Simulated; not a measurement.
# TiO2 (model structure): convergence and level of theory in optics

How far do the settings move the optical read-outs of TiO2 (model structure)? The cell was made here by substitution or stacking, whether or not such a phase is known.

Method: DFT, PBE, plane-wave PAW, default files, scalar-relativistic, independent-particle optical response without local fields.

### Step 1. The starting structure

The cell holds 3 atoms: 1 Ti and 2 O. Cell: a = 2.776 Å, b = 2.776 Å, c = 28.343 Å, α = 90.0°, β = 90.0°, γ = 120.0°. All S replaced by O in a single layer of TiS2. Vacuum lies along c. The height across the vacuum is the one that the program set for its solve, not the one typed.

### Step 2. Relaxation

The structure was built or cut out here, so it is relaxed before any spectrum is computed.

This step: DFT, PBE, plane-wave PAW, default files, scalar-relativistic, relaxation.

Input file input.yaml:

```yaml
crystal:
  lattice:
    - [2.77577665, 0.0, 0.0]
    - [-1.38788833, 2.40389309, 0.0]
    - [0.0, 0.0, 18.80316428]
  atoms:
    - { symbol: Ti, position: [0.0, 0.0, 0.50007482] }
    - { symbol: O, position: [0.66666667, 0.33333333, 0.5603973] }
    - { symbol: O, position: [0.33333333, 0.66666667, 0.4396027] }
  periodic: [true, true, false]
kpoints:
  mp_grid: { grid: [11, 11, 1] }
scf:
  occupations: { method: fermi_dirac, width: 0.05 }
hamiltonian:
  xc: pbe
  pseudopotentials: { kind: paw }
output:
  forces: true
  stress: true
relax:
  f_tol: 0.02
  max_steps: 50
  cell: {}
```

Command:

```sh
> dft run input.yaml --threads 4 --pin off --max-ram 8192MiB --backend cpu --events-out ev --progress --plain --runs-dir out
```

Numbers of over 12 decimals in the logs are rounded to 6 here.

What it wrote:

```text
[...]
F+E_penalty+E_count = -3638.31845657 eV   max|allowed force component| = 2.400e-3 eV/Å   (the final SCF, on the basis selected at the relaxed cell)
  cell:  # Å, volume = 219.3200 Å³
    - [2.989191, 3.108697695340721e-9, 0]
    - [-1.494595, 2.588715, 0]
    - [0, 0, 28.342641]
  atoms:
    - { symbol: Ti, position: [0, 0, 0.331728] }
    - { symbol: O, position: [0.666667, 0.333333, 0.365777] }
    - { symbol: O, position: [0.333333, 0.666667, 0.297679] }
[key lines of the parts left out:]
SCF converged after 9 iterations
Free energy (F): -3638.318457 eV
Fermi energy:    -6.896090 eV
P = ½ c Tr σ = 0.0089 N/m
```

It took 11 s on 4 threads of Intel Xeon 6975P-C (Granite Rapids), shared host; peak memory 0.49 GiB; 29 s of CPU time.

With the open boundary the program solves in a cell lengthened to 28.3 Å along the normal; volumes below are of that cell.

The steps of the relaxation:

```tsv
step	energy less that of the first step (eV)	largest force component (eV/Å)	volume (Å³)
1	0.0000	1.8243	189.12
2	-0.6243	0.2591	207.94
3	-0.6689	0.0736	214.99
4	-0.6697	0.0267	216.48
5	-0.6697	0.0015	216.63
6*	-0.7224	0.0009	216.63
7	-0.7245	0.0014	218.94
8	-0.7243	0.0025	219.32
9*	-0.7262	0.0024	219.32
```

Relaxation steps marked * repeat the geometry before them on a plane-wave basis chosen anew for their cell, so energy and pressure can jump there.

The run keeps the 6 symmetry operations that it works with, so distortions that break them were not tested.

```tsv
cell as run	before	after	change
a (Å)	2.776	2.989	+7.7 %
b (Å)	2.776	2.989	+7.7 %
```

The atoms that moved most (Å, along periodic axes as changes of fractional coordinates times the final cell, across vacuum about the mean position):

```tsv
atom	dx	dy	dz	length
O3	0.000	0.000	0.171	0.171
O2	0.000	0.000	-0.170	0.170
```

Final coordinates:

```xyz
3
Lattice="2.9892 0.0000 0.0000 -1.4946 2.5887 0.0000 0.0000 0.0000 28.3426" Properties=species:S:1:pos:R:3
Ti    0.0000    0.0000    9.4021
O     1.4946    0.8629   10.3671
O     0.0000    1.7258    8.4370
```

The relaxation ends with a largest force component of 0.0024 eV/Å.

### Step 3. Spectrum

The spectrum is a sum over vertical transitions between filled and empty bands at the fixed density, so many empty bands are needed.

This step: DFT, PBE, plane-wave PAW, default files, scalar-relativistic, independent-particle optical response without local fields.

Input file input.yaml:

```yaml
crystal:
  lattice:
    - [2.9891907318, 3.1e-09, 0.0]
    - [-1.4945953686, 2.588715109, 0.0]
    - [0.0, 0.0, 16.93]
  atoms:
    - { symbol: Ti, position: [0.0, 0.0, 0.500000151] }
    - { symbol: O, position: [0.6666666667, 0.3333333333, 0.5570020487] }
    - { symbol: O, position: [0.3333333333, 0.6666666667, 0.4429979513] }
kpoints:
  mp_grid: { grid: [10, 10, 1] }
scf:
  occupations: { method: fixed }
hamiltonian:
  xc: pbe
  pseudopotentials: { kind: paw }
output:
  optics:
    e_range: [0, 12]
    de: 0.05
    sigma: 0.15
    nscf_kmesh: { grid: [18, 18, 1] }
    bands: { spectra_wanted_up_to: 12 }
```

What it wrote:

```text
[...]
Crystal: 3 atoms, lattice volume = 131.007 Å³
Basis set: ecut = 420 eV, 2481 PW (Γ)
Bands: 16, of which v1, the nominal top of the filled ones, is band 12 counted from 1 (11 counted from 0)
[...]
k-points: 14 of 100
[...]
SCF 1 converged in 10 iterations: F = -3638.318367 eV  dr2 = 7.20e-13
[...]
SCF converged after 10 iterations
Free energy (F): -3638.318367 eV
[...]
Fermi energy:    -4.308021 eV
[...]
(head of the table of spectra)
# eps_inf(xx yy zz) = 2.709876 2.709876 1.909257
# eps_inf_bands = all
# eps_inf_summed_bands(xx yy zz) = 2.626278 2.626278 1.796694
# eps_inf_completed(xx yy zz) = 2.709876 2.709876 1.909257
# k_sum = mesh_cells
# eps2_relative_error = 0.0006
# eps_inf_relative_error = 0.0043
# f_sum_n_eff(xx yy zz) = 10.169489 10.169489 8.597215 of n_electrons = 24.000000
# f_sum_n_eff_momentum_only(xx yy zz) = 8.603416 8.603416 7.385289
# n_bands = 27
# n_bands_set_by = photon_energy
# valid_up_to_ev = 16.386779
# evaluated_top_ev = 75.650000
# all_electron_strengths = true
# band_completion = completed
# lanczos_steps = 14
# wanted_up_to_ev = 12.000000
# change_inside_cells = 0.0044 (estimated)
```

The job ended after 7 s (4 threads; peak memory 0.69 GiB; 23 s of CPU time).

Numbers from this step:

- static polarisability along x: 2.304 Å
- onset (0.5 % absorbance, or the direct gap if higher): 2.891 eV
- strongest absorbance peak: 7.126 eV
- peak absorbance: 17.62 %
- least direct gap on the mesh: 2.891 eV
- bands summed: 27
- spectra valid up to: 16.39 eV
- program's estimate of the k-sum error in Im epsilon: 0.06 %
- electrons in the f-sum: 10.17

The absorbance of the free sheet, E ∥ x or y has structure finer than the step of the table below, so its rows give means over 0.5 eV, whole bins alone (the curve runs from 0 to 12 eV). Peaks (eV: height): 4.40: 12.0, 5.50: 8.45, 7.15: 17.6, 7.95: 14.1, 9.75: 6.92.

The absorbance of the free sheet, E ∥ x or y by photon energy; means over each step:

photon energy (eV), absorbance of the free sheet, E ∥ x or y (%) and a bar:
```
      2.0        0.0 
      2.5        0.0 
      3.0        2.7 #####
      3.5        5.9 ###########
      4.0        5.9 ###########
      4.5        9.9 ##################
      5.0        7.0 #############
      5.5        6.9 #############
      6.0       10.9 ####################
      6.5       13.1 ########################
      7.0       16.2 ##############################
      7.5       11.1 ####################
      8.0       10.9 ####################
      8.5        4.7 #########
      9.0        4.4 ########
      9.5        4.4 ########
     10.0        3.5 ######
     10.5        1.4 ###
     11.0        1.1 ##
     11.5        1.1 ##
```

### Step 4. Line width, 0.3 eV

The broadening is typed; it stands in for lifetimes and for the finite mesh, and it sets peak heights.

input.yaml: that of step 3 with these lines changed.

```diff
@@ -20,3 +20,3 @@
     de: 0.05
-    sigma: 0.15
+    sigma: 0.3
     nscf_kmesh: { grid: [18, 18, 1] }
```

What it wrote:

```text
[...]
Crystal: 3 atoms, lattice volume = 131.007 Å³
Basis set: ecut = 420 eV, 2481 PW (Γ)
Bands: 16, of which v1, the nominal top of the filled ones, is band 12 counted from 1 (11 counted from 0)
[...]
k-points: 14 of 100
[...]
SCF 1 converged in 10 iterations: F = -3638.318367 eV  dr2 = 7.20e-13
[...]
SCF converged after 10 iterations
Free energy (F): -3638.318367 eV
[...]
Fermi energy:    -4.308021 eV
[...]
(head of the table of spectra)
# eps_inf(xx yy zz) = 2.711860 2.711860 1.910523
# eps_inf_bands = all
# eps_inf_summed_bands(xx yy zz) = 2.636491 2.636491 1.803559
# eps_inf_completed(xx yy zz) = 2.711860 2.711860 1.910523
# k_sum = mesh_cells
# eps2_relative_error = 0.0050
# eps_inf_relative_error = 0.0042
# f_sum_n_eff(xx yy zz) = 10.516186 10.516186 8.838233 of n_electrons = 24.000000
# f_sum_n_eff_momentum_only(xx yy zz) = 8.906861 8.906861 7.594566
# n_bands = 28
# n_bands_set_by = photon_energy
# valid_up_to_ev = 16.165501
# evaluated_top_ev = 78.900000
# all_electron_strengths = true
# band_completion = completed
# lanczos_steps = 13
# wanted_up_to_ev = 12.000000
# change_inside_cells = 0.0036 (estimated)
```

It took 5.8 s on 4 threads; peak memory 0.67 GiB.

Read-outs, printed or worked out from the files:

- static polarisability along x: 2.306 Å
- strongest absorbance peak: 7.071 eV
- peak absorbance: 16.09 %
- bands summed: 28
- spectra valid up to: 16.17 eV
- program's estimate of the k-sum error in Im epsilon: 0.5 %
- electrons in the f-sum: 10.52

The absorbance of the free sheet has structure finer than the step of the table below, so its rows give means over 0.25 eV, whole bins alone (the curve runs from 0 to 12 eV). Peaks (eV: height): base run 4.400: 12.0, 5.500: 8.45, 7.150: 17.6, 7.950: 14.1, 9.750: 6.92; line width, 0.3 eV 4.450: 9.81, 7.050: 16.1.

The runs together. Table of absorbance of the free sheet by photon energy; means over each step:

```tsv
photon energy (eV)	base run (%)	line width, 0.3 eV (%)
2.00	0	9.7e-5
2.25	0	0.00631
2.50	0.00350	0.127
2.75	0.454	0.884
3.00	2.74	2.66
3.25	4.93	4.57
3.50	5.86	5.69
3.75	6.18	5.87
4.00	5.03	6.31
4.25	9.37	8.62
4.50	10.6	9.51
4.75	7.14	8.03
5.00	7.39	7.17
5.25	6.34	6.95
5.50	7.82	7.09
5.75	5.74	7.84
6.00	12.2	11.0
6.25	13.2	13.0
6.50	13.1	13.3
6.75	13.9	14.4
7.00	16.7	15.8
7.25	15.9	14.9
7.50	10.3	11.8
7.75	10.1	10.8
8.00	12.6	10.5
8.25	5.71	7.21
8.50	4.39	5.07
8.75	5.53	4.96
9.00	4.17	4.35
9.25	3.44	3.77
9.50	3.97	4.38
9.75	6.20	4.93
10.00	3.10	3.50
10.25	1.59	1.95
10.50	1.38	1.42
10.75	1.26	1.27
11.00	1.13	1.16
11.25	1.07	1.08
11.50	1.06	1.06
11.75	1.06	1.06
```

The static polarisability hardly moves (2.304 to 2.306 Å), the least direct gap stays at 2.89 eV, the onset stays at 2.89 eV and the strongest peak goes from 7.13 to 7.07 eV, at about the same cost.

### Step 5. Functional PBEsol

Another local or semilocal functional on the same cell shows how much of the result is the choice of functional.

This step: DFT, PBEsol, plane-wave PAW, default files, scalar-relativistic, independent-particle optical response without local fields.

input.yaml: that of step 4 with these lines changed.

```diff
@@ -14,3 +14,3 @@
 hamiltonian:
-  xc: pbe
+  xc: pbesol
   pseudopotentials: { kind: paw }
@@ -20,3 +20,3 @@
     de: 0.05
-    sigma: 0.3
+    sigma: 0.15
     nscf_kmesh: { grid: [18, 18, 1] }
```

What it wrote:

```text
[...]
Crystal: 3 atoms, lattice volume = 131.007 Å³
Basis set: ecut = 420 eV, 2481 PW (Γ)
Bands: 16, of which v1, the nominal top of the filled ones, is band 12 counted from 1 (11 counted from 0)
[...]
k-points: 14 of 100
[...]
SCF 1 converged in 10 iterations: F = -3599.396041 eV  dr2 = 3.13e-13
[...]
SCF converged after 10 iterations
Free energy (F): -3599.396041 eV
[...]
Fermi energy:    -4.367751 eV
[...]
(head of the table of spectra)
# eps_inf(xx yy zz) = 2.732941 2.732941 1.912788
# eps_inf_bands = all
# eps_inf_summed_bands(xx yy zz) = 2.650880 2.650880 1.800266
# eps_inf_completed(xx yy zz) = 2.732941 2.732941 1.912788
# k_sum = mesh_cells
# eps2_relative_error = 0.0006
# eps_inf_relative_error = 0.0043
# f_sum_n_eff(xx yy zz) = 10.303980 10.303980 8.660430 of n_electrons = 24.000000
# f_sum_n_eff_momentum_only(xx yy zz) = 8.751311 8.751311 7.473335
# n_bands = 27
# n_bands_set_by = photon_energy
# valid_up_to_ev = 16.369747
# evaluated_top_ev = 75.350000
# all_electron_strengths = true
# band_completion = completed
# lanczos_steps = 14
# wanted_up_to_ev = 12.000000
# change_inside_cells = 0.0042 (estimated)
```

Elapsed: 6.6 s, on 4 threads; peak memory 0.73 GiB.

Numbers from this step:

| Property | Result |
| --- | --- |
| static polarisability along x | 2.335 Å |
| onset (0.5 % absorbance, or the direct gap if higher) | 2.865 eV |
| strongest absorbance peak | 7.175 eV |
| peak absorbance | 17.43 % |
| least direct gap on the mesh | 2.865 eV |
| bands summed | 27 |
| spectra valid up to | 16.37 eV |
| program's estimate of the k-sum error in Im epsilon | 0.06 % |
| electrons in the f-sum | 10.30 |

The absorbance of the free sheet has structure finer than the step of the table below, so its rows give means over 0.5 eV, whole bins alone (the curve runs from 0 to 12 eV). Peaks (eV: height): base run 4.40: 12.0, 5.50: 8.45, 7.15: 17.6, 7.95: 14.1, 9.75: 6.92; functional PBEsol 4.40: 12.1, 5.50: 8.39, 7.15: 17.4, 8.00: 14.1, 9.80: 6.91.

The runs together. The absorbance of the free sheet by photon energy; means over each step:

```tsv
photon energy (eV)	base run (%)	functional PBEsol (%)
2.0	0	0
2.5	0.0294	0.0481
3.0	2.68	2.92
3.5	5.92	5.99
4.0	5.90	6.03
4.5	9.90	10.0
5.0	7.00	7.00
5.5	6.93	6.93
6.0	10.9	10.4
6.5	13.1	13.1
7.0	16.2	15.9
7.5	11.1	11.8
8.0	10.9	11.3
8.5	4.67	4.62
9.0	4.36	4.76
9.5	4.45	3.92
10.0	3.48	4.38
10.5	1.37	1.60
11.0	1.14	1.20
11.5	1.06	1.08
```

The static polarisability goes from 2.30 to 2.33 Å, the least direct gap goes from 2.89 to 2.87 eV, the onset goes from 2.89 to 2.87 eV and the strongest peak goes from 7.13 to 7.17 eV, at about the same cost.

### Step 6. Runs side by side

Times are for 4 threads of Intel Xeon 6975P-C (Granite Rapids), shared host. Results by setting:

```tsv
no.	run	static polarisability along x (Å)	strongest absorbance peak (eV)	onset (0.5 % absorbance, or the direct gap if higher) (eV)	time	memory (GiB)
1	spectrum	2.304	7.126	2.891	7 s	0.69
2	line width, 0.3 eV	2.306	7.071	2.891	5.8 s	0.67
3	functional PBEsol	2.335	7.175	2.865	6.6 s	0.73
```

### Step 7. Results

```
static polarisability along x                         : 2.30 Å
onset (0.5 % absorbance, or the direct gap if higher) : 2.89 eV
strongest absorbance peak                             : 7.13 eV
peak absorbance                                       : 17.6 %
```

The static polarisability moves most in “functional PBEsol” (+1 %). It changes by under 1 % in “line width, 0.3 eV”. Lines 0.15 eV wide carry a tail of absorption under the direct gap, past the threshold already at 2.78 eV. Excitons and phonon-assisted transitions are missing, and so are local fields; PBE gaps are as a rule too small, which pulls the onset down and the polarisability up. In the base run ε includes the program's bounded estimate of what the bands above those summed add. In the base run the cell is 16.9 Å high, and the in-plane polarisability is (ε − 1) times that height over 4π; a run in another cell uses its own height.

[Logs are printed without paths, hosts, clocks, repeated set-up lines and the standing remarks that a program may print on its own settings, such as how far it seeks lower states.]

[Hosts, paths, dates, database ids (printed as entryN), source tags and the programs' standing remarks are cut or masked in the printed files.]
